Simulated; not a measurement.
Entries from a set of simulations; values are calculated unless marked as measured.

```
Ga3Co: parallel and opposed starts
1.0
     6.23650    0.00000    0.00000
     0.00000    6.23650    0.00000
     0.00000    0.00000    6.43470
Ga Co
12 4
Direct
  0.15700 0.15700 0.26400
  0.34300 0.65700 0.76400
  0.84300 0.84300 0.26400
  0.65700 0.34300 0.76400
  0.65700 0.34300 0.23600
  0.84300 0.84300 0.73600
  0.34300 0.65700 0.23600
  0.15700 0.15700 0.73600
  0.00000 0.50000 0.00000
  0.00000 0.50000 0.50000
  0.50000 0.00000 0.50000
  0.50000 0.00000 0.00000
  0.34300 0.34300 0.00000
  0.15700 0.84300 0.50000
  0.65700 0.65700 0.00000
  0.84300 0.15700 0.50000
# method: PBEsol; plane-wave spin-polarised DFT, collinear, default PAW files, self-consistent single point (and 1 further level or step)
# program: unnamed code
# settings of one run: cutoff 420 eV, 6×6×6 k-mesh, Fermi-Dirac occupations, smearing width 0.1 eV, start orbitals atoms, PAW set soft 2
# cost: 4 runs, 9.5 min in all on 16 threads of Arm Neoverse V2, shared host (the runs of this entry)
# notes: The program’s warnings: seeded moment not kept. Functional: PBEsol. The cell is a database entry; whether it is the phase that this substance takes at low temperature was not checked, so the results belong to this structure alone.
# lowest state found: non-magnetic
# starts that kept a moment: 0 of 4
```

[Logs and program files are shortened in this print: banners, set-up blocks, solver, clock and traceback lines can be left out without a mark of their own.]

[Logs are printed without paths, hosts, clocks, repeated set-up lines and the standing remarks that a program may print on its own settings, such as how far it seeks lower states.]

[Hosts, paths, dates, database ids (printed as entryN), source tags and the programs' standing remarks are cut or masked in the printed files.]

[Where a cell is said to come from a database of computed structures, the database is the Materials Project.]
